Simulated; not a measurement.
# The substitutional impurity Al_Si in Si (Fd-3m) at charge −1, part 2 of 2

One charge state (−1) of a substitutional impurity in Si (Fd-3m), run in a cell of 64 host atoms with 1 Si taken out and 1 Al put in.

Plane-wave PAW DFT, PBE; relaxation and single points of a defect supercell at fixed charge in a uniform background.

So far: Starting point; Geometry, PBE.

### 3. Single point on the relaxed structure

Level of this step: plane-wave PAW DFT, PBE; single point of a charged defect supercell on the structure relaxed with PBE; PAW set soft_1.

Defect states can disperse in a cell of this size, so the energy is taken again at a 2×2×2 shifted mesh, on the relaxed structure. This run also reports how far each state near the gap is spread.

The sampling is now a 2×2×2 shifted mesh.

The input, qm1.point/input.yaml:

```yaml
crystal:
  checkpoint: "../qm1.relax_smeared.run"
  host: checkpoint
total_charge: -1
basis:
  ecutwfc: 420
  xc_grid: 2
hamiltonian:
  xc: pbe
  pseudopotentials: { kind: paw, paw: { folder: soft_1 } }
kpoints:
  mp_grid: { grid: [2, 2, 2], shift: [0.5, 0.5, 0.5] }
scf:
  occupations: { method: fermi_dirac, width: 0.01 }
  max_iter: 100
output:
  forces: true
  eigenvalues: true
  charged_corrections:
    epsilon: 12.98
    static_epsilon: 12.98
    defect_position: [0.5, 0.5, 0.5]
  eigenstates: { localisation: true }
  populations: true
  band_densities: [{ bands: [v1, v1] }, { bands: [c1, c1] }]
  write_density: true
  write_potential: true
  volumetric_format: npy
checkpoint:
  read: "../qm1.relax_smeared.run"
  write: "../qm1.point.run"
  compress: false
  write_wavefunctions: false
  write_every: 100000
```

On the command line:

```bash
dft run input.yaml --threads 4 --pin off --max-ram 7536MiB --backend cpu --events-out ev --progress --plain --runs-dir out
```

Numbers of over 12 decimals in the logs are rounded to 6 here.

The log of the run:

```text
[...]
crystal.checkpoint: the structure is that of <dir>, a `relax` run, at its step 4: its result, under pbe at a charge of -1 e; 64 atoms read, 0 with a starting moment; crystal.structure_sha256 for this input is
[...]
Crystal: 64 atoms, lattice volume = 1309.010 Å³
Basis set: ecut = 420 eV, 25677 PW (Γ), exchange–correlation on 150×150×150 points (8 copies of the dense FFT grid, shifted against one another)
Bands: 192, of which v1, the nominal top of the filled ones, is band 128 counted from 1 (127 counted from 0)
Symmetry: 1 space group operations
[...]
k-points: 4 of 8 (time reversal used)
[...]
SCF iter   7: F=-40586.663034 eV  HF=-40586.663034 eV  |F-HF|=1.92e-8  |Δ(HF+E_count)|=   3.09e-7  Δρ=7.22e-7  dr2=7.92e-9  ethr=3.91e-11  ⟨swp⟩=25.2  Hψ=7084  notcnv=0
SCF 1 converged in 7 iterations: F = -40586.663034 eV  dr2 = 7.92e-9
[...]
SCF converged after 7 iterations
Free energy (F): -40586.663034 eV
[...]
Internal energy: -40586.663034 eV  (E = F + TS)
E sigma→0 (E₀):  -40586.663034 eV
Fermi energy:    6.353097 eV
[...]
--- Forces (eV/Å), atoms counted from 1 ---
  atom   1  Si     0.00129283     0.00074160     0.00032248
  atom   2  Si    -0.00593264     0.00222541     0.00186961
  [... 9 atoms left out ...]
  atom  12  Si    -0.00061180     0.00351324    -0.00719573
  [... 3 atoms left out ...]
  atom  16  Si     0.01595520     0.01804368    -0.01815333
  [... 6 atoms left out ...]
  atom  23  Si     0.01633494    -0.01162642     0.02070790
  [... 3 atoms left out ...]
  atom  27  Si     0.00341119     0.00400814    -0.00255035
  atom  28  Si    -0.00129723    -0.00126887     0.00662894
  [... 9 atoms left out ...]
  atom  38  Si    -0.01663797     0.02235869     0.01475262
  [... 3 atoms left out ...]
  atom  42  Si     0.00867760     0.00132467    -0.00376550
  [... 14 atoms left out ...]
  atom  57  Al    -0.00318916     0.00025963     0.00073664
  [... 1 atom left out ...]
  atom  59  Si     0.00068307    -0.00593364     0.00158309
  [... 1 atom left out ...]
  atom  61  Si    -0.01514617    -0.01878683    -0.01646967
  [... 3 atoms left out ...]
  max |Σ_I F_I| component: 4.64e-7 eV/Å
--- Charged-cell corrections in eV (Makov–Payne, q = -1.000 e, ε = 12.980) ---
[...]
E_corr1          = +0.143870  (monopole, q²α_M/2εL)
[...]
--- Band table (eV) ---
[...]
[... further k-points left out ...]
--- Löwdin populations: 64 sites ---
  site symbol       q [e]
     0     Si      3.9750
     1     Si      3.9737
  [... 9 atoms left out ...]
    11     Si      3.9643
  [... 3 atoms left out ...]
    15     Si      4.0939
  [... 6 atoms left out ...]
    22     Si      4.0939
  [... 3 atoms left out ...]
    26     Si      3.9644
    27     Si      3.9644
  [... 9 atoms left out ...]
    37     Si      4.0941
  [... 3 atoms left out ...]
    41     Si      3.9643
  [... 14 atoms left out ...]
    56     Al      2.8839
  [... 1 atom left out ...]
    58     Si      3.9643
  [... 1 atom left out ...]
    60     Si      4.0940
  [... 3 atoms left out ...]
  spilling = 0.009293 (of n_electrons = 256.000000)
--- Band densities, each state counted as filled ---
  window                                       electrons  max residual (eV)  cut levels
  bands: [v1, v1]                               2.000000             3.4e-9           4
  bands: [c1, c1]                               2.000000             4.9e-4           4
```

Elapsed: 55 s, on 4 threads of Arm Neoverse V2, shared host; peak memory 4.3 GiB.

Under PBE at a 2×2×2 shifted mesh the largest force component on this structure is 0.02 eV/Å.

From eigenstates.tsv, first k-point; energies on the run's zero. The participation number counts the atoms that a state is spread over, of 64; bands count from 0.

```
spin  band  energy (eV)  occupation  participation  largest share on  share
both   122        5.061        2.00           15.1              Si61   0.19
both   123        5.192        2.00           55.2              Si27   0.02
both   124        5.367        2.00           47.1              Al57   0.05
both   125        5.367        2.00           47.1              Al57   0.05
both   126        5.809        2.00           40.8              Si23   0.08
both   127        5.809        2.00           40.7              Si38   0.07
both   128        6.898        0.00           62.7              Si30   0.02
both   129        6.898        0.00           62.7              Si52   0.02
both   130        6.923        0.00           62.1               Si5   0.02
both   131        7.349        0.00           63.0               Si7   0.02
both   132        7.349        0.00           63.0               Si8   0.02
```

Under PBE at the first k-point of a 2×2×2 shifted mesh, the highest filled state is spread over 41 of 64 atoms, and the lowest empty one, 1.09 eV above it, is spread over 63 of 64 atoms.

Löwdin populations of the atoms near the centre, and their excess over far atoms of the same element, which can also hold differences between inequivalent host sites (the log counts sites from 0):

```
atom  distance from the centre (Å)  electrons  excess
Al57                          0.00      2.884       -
Si16                          2.42      4.094   0.119
Si61                          2.42      4.094   0.119
Si23                          2.42      4.094   0.119
Si38                          2.43      4.094   0.119
Si59                          3.88      3.964  -0.011
Si28                          3.88      3.964  -0.011
Si27                          3.88      3.964  -0.011
```

Smooth density of the highest filled band in the ac plane at fractional y = 0.500, through the centre, with atoms of Si and Al within 0.45 Å of it.

Ten steps, logarithmic in the rise over the least value, from '0' (0.00 × 1e-2 Å⁻³) to '9' (1.01 × 1e-2 Å⁻³), each cell a mean:
```
6787531000235654455421000246787
7876543322345554555432223345777
6665566554444443344444456665566
4445788766554321224455678876544
1135788766654210013466678986421
0135677656764100002467656776420
0024566667764222223568766665310
1124566777765555555567776654321
3344555566667888888766665554443
5555443334689999999875333344555
5554321014689998899975211124555
3444210014689974589875310013444
4554310014689986699875310023455
5555432124689999999975211234555
4444444444678998899875444444444
2234556677667777777666766654432
0124566778764444444567876654310
0024676567763211112567655665310
0135788756654100012467667886420
2235788866654210123456678886532
5555677765554432234455567776555
7766555443344544455443345555677
7876532211235554555432112245787
5777531000135553455421000146776
```
Columns run along a (10.9 Å), rows up along c (10.9 Å). Atoms in or near the plane, at fractional coordinates: Si at (0.00, 0.00), Si at (0.25, 0.25), Si at (0.00, 0.50), Si at (0.25, 0.75), Si at (0.50, 0.00), Si at (0.75, 0.25), Al at (0.50, 0.50), Si at (0.75, 0.75).

Smooth density of the lowest empty band in the ac plane at fractional y = 0.500, through the centre, with atoms of Si and Al within 0.45 Å of it.

Values in units of 1e-3 Å⁻³, 13 rows by 16 columns, each cell a mean:
```
1.1 1.5 1.9 2.0 1.9 1.8 1.4 1.0 1.0 1.3 1.7 1.9 2.0 2.0 1.6 1.2
2.0 1.4 1.1 1.5 1.6 1.3 1.4 1.8 1.9 1.5 1.2 1.5 1.6 1.1 1.2 1.9
2.1 1.7 1.3 1.6 1.6 1.3 1.5 1.9 1.9 1.7 1.2 1.5 1.7 1.4 1.5 2.0
2.0 1.7 1.5 1.5 1.4 1.5 1.4 1.6 1.6 1.4 1.4 1.5 1.4 1.6 1.6 2.0
1.8 1.5 1.1 1.3 1.5 1.0 1.0 1.1 1.1 1.0 0.9 1.3 1.4 1.1 1.4 1.7
1.1 1.4 1.8 1.7 1.5 1.2 0.8 0.5 0.5 0.7 1.1 1.4 1.7 1.8 1.5 1.1
0.6 1.5 2.0 1.9 1.6 1.3 0.8 0.2 0.1 0.6 1.2 1.5 1.8 2.0 1.7 0.8
1.3 1.3 1.6 1.6 1.5 1.2 0.8 0.6 0.6 0.7 1.0 1.4 1.6 1.7 1.4 1.3
1.9 1.6 1.1 1.3 1.6 1.0 1.1 1.2 1.3 1.1 1.0 1.4 1.5 1.1 1.5 1.8
2.0 1.8 1.6 1.5 1.3 1.6 1.4 1.6 1.7 1.5 1.5 1.5 1.3 1.7 1.7 2.0
2.1 1.7 1.1 1.6 1.6 1.1 1.5 1.9 1.9 1.7 1.1 1.5 1.7 1.2 1.5 2.1
1.9 1.3 1.2 1.6 1.6 1.4 1.4 1.7 1.7 1.4 1.4 1.6 1.6 1.3 1.2 1.7
0.9 1.6 2.0 2.1 2.0 1.9 1.4 0.8 0.7 1.3 1.8 2.0 2.0 2.1 1.8 1.1
```
Columns run along a (10.9 Å), rows up along c (10.9 Å). Atoms in or near the plane, at fractional coordinates: Si at (0.00, 0.00), Si at (0.25, 0.25), Si at (0.00, 0.50), Si at (0.25, 0.75), Si at (0.50, 0.00), Si at (0.75, 0.25), Al at (0.50, 0.50), Si at (0.75, 0.75).

Valence density in the ac plane at fractional y = 0.500, through the centre, with atoms of Si and Al within 0.45 Å of it. It is the smooth field of the valence electrons, not physical close to the nuclei.

Values in e/Å³, 13 rows by 16 columns, each cell a mean:
```
0.31 0.31 0.12 0.05 0.04 0.09 0.24 0.34 0.31 0.30 0.12 0.05 0.04 0.09 0.25 0.34
0.18 0.18 0.17 0.18 0.18 0.17 0.17 0.18 0.18 0.17 0.17 0.18 0.18 0.18 0.17 0.18
0.04 0.09 0.25 0.34 0.31 0.30 0.12 0.05 0.04 0.09 0.25 0.34 0.31 0.31 0.12 0.05
0.03 0.08 0.26 0.31 0.27 0.31 0.11 0.04 0.03 0.08 0.25 0.31 0.27 0.32 0.11 0.04
0.12 0.14 0.19 0.24 0.24 0.20 0.15 0.11 0.11 0.14 0.18 0.24 0.25 0.21 0.15 0.12
0.33 0.28 0.13 0.06 0.06 0.10 0.19 0.19 0.18 0.21 0.12 0.06 0.06 0.10 0.23 0.33
0.24 0.32 0.11 0.03 0.03 0.07 0.18 0.13 0.09 0.19 0.10 0.04 0.03 0.08 0.26 0.29
0.30 0.25 0.14 0.09 0.08 0.12 0.18 0.20 0.18 0.20 0.13 0.08 0.08 0.12 0.21 0.30
0.08 0.12 0.21 0.30 0.30 0.24 0.14 0.09 0.08 0.12 0.20 0.29 0.30 0.25 0.14 0.09
0.03 0.08 0.26 0.29 0.24 0.31 0.11 0.03 0.03 0.07 0.25 0.29 0.24 0.32 0.11 0.04
0.06 0.10 0.24 0.34 0.33 0.28 0.13 0.06 0.06 0.10 0.23 0.34 0.33 0.29 0.13 0.06
0.24 0.21 0.16 0.13 0.13 0.14 0.19 0.24 0.24 0.21 0.15 0.13 0.13 0.15 0.19 0.24
0.28 0.32 0.11 0.04 0.03 0.08 0.25 0.32 0.27 0.31 0.11 0.04 0.03 0.08 0.26 0.32
```
Columns run along a (10.9 Å), rows up along c (10.9 Å). Atoms in or near the plane, at fractional coordinates: Si at (0.00, 0.00), Si at (0.25, 0.25), Si at (0.00, 0.50), Si at (0.25, 0.75), Si at (0.50, 0.00), Si at (0.75, 0.25), Al at (0.50, 0.50), Si at (0.75, 0.75).

From the caveats of place-levels on the PBE run of this state at a 2×2×2 shifted mesh, each cut to its opening words:

- charge −1: it parts from the run at its places by a charge that spreads by about 3.6 Å along one vector (1.9 Å or more is wide), by its potential at epsilon 12.98, taken [...]

### 4. Results

```
charge                                                                 : −1
total moment                                                           : none, the run has no spin polarisation
energy gained in the first finished relaxation of this state as set up : 0.49 eV, from the randomly displaced start
largest displacement from the ideal sites                              : 0.06 Å
neighbours of Al57                                                     : Si 2.42, Si 2.42, Si 2.42, Si 2.42, Si 3.88, Si 3.88, Si 3.88, Si 3.88, Si 3.88, Si 3.88, Si 3.88, Si 3.88, Si 3.88, Si 3.88 Å
move of Al57 off its site                                              : 0.00 Å
highest filled state at the first k-point                              : spread over 41 of 64 atoms
lowest empty state at the first k-point                                : 1.09 eV above it, spread over 63 of 64 atoms
```

**Reading.** At charge −1 the cell relaxes by 0.49 eV from its start (a figure that depends in part on that start) in its first finished relaxation; after the last one (PBE) atoms stand up to 0.06 Å from the ideal sites; at the first k-point the highest filled state is spread over 41 of 64 atoms and the lowest empty one lies 1.09 eV above it. place-levels (PBE) holds charge −1 at 0 μB (lowest) and 2 μB (1.08 eV over the lowest). The energy fell by 0.486 eV from the randomly displaced start; against the sites as typed, Si38 ends farthest off, by 0.06 Å, once the mean shift is taken out. Against a neutral run at the same places, place-levels reads the difference in charge as wide (3.58 Å where it is widest against the cell, wide from 1.89 Å); the carrier so read can be that of either run. What this leaves open: PBE makes the gap too small and tends to spread out bound carriers.

[Logs are printed without paths, hosts, clocks, repeated set-up lines and the standing remarks that a program may print on its own settings, such as how far it seeks lower states.]

[Hosts, paths, dates, database ids (printed as entryN), source tags and the programs' standing remarks are cut or masked in the printed files.]

[A defect's name tells the site on which it was built; relaxed atoms can leave that site.]

[For some hosts the program warned that the k-mesh of the response run may be too coarse for force constants and the static dielectric constant; such warnings are not shown here.]
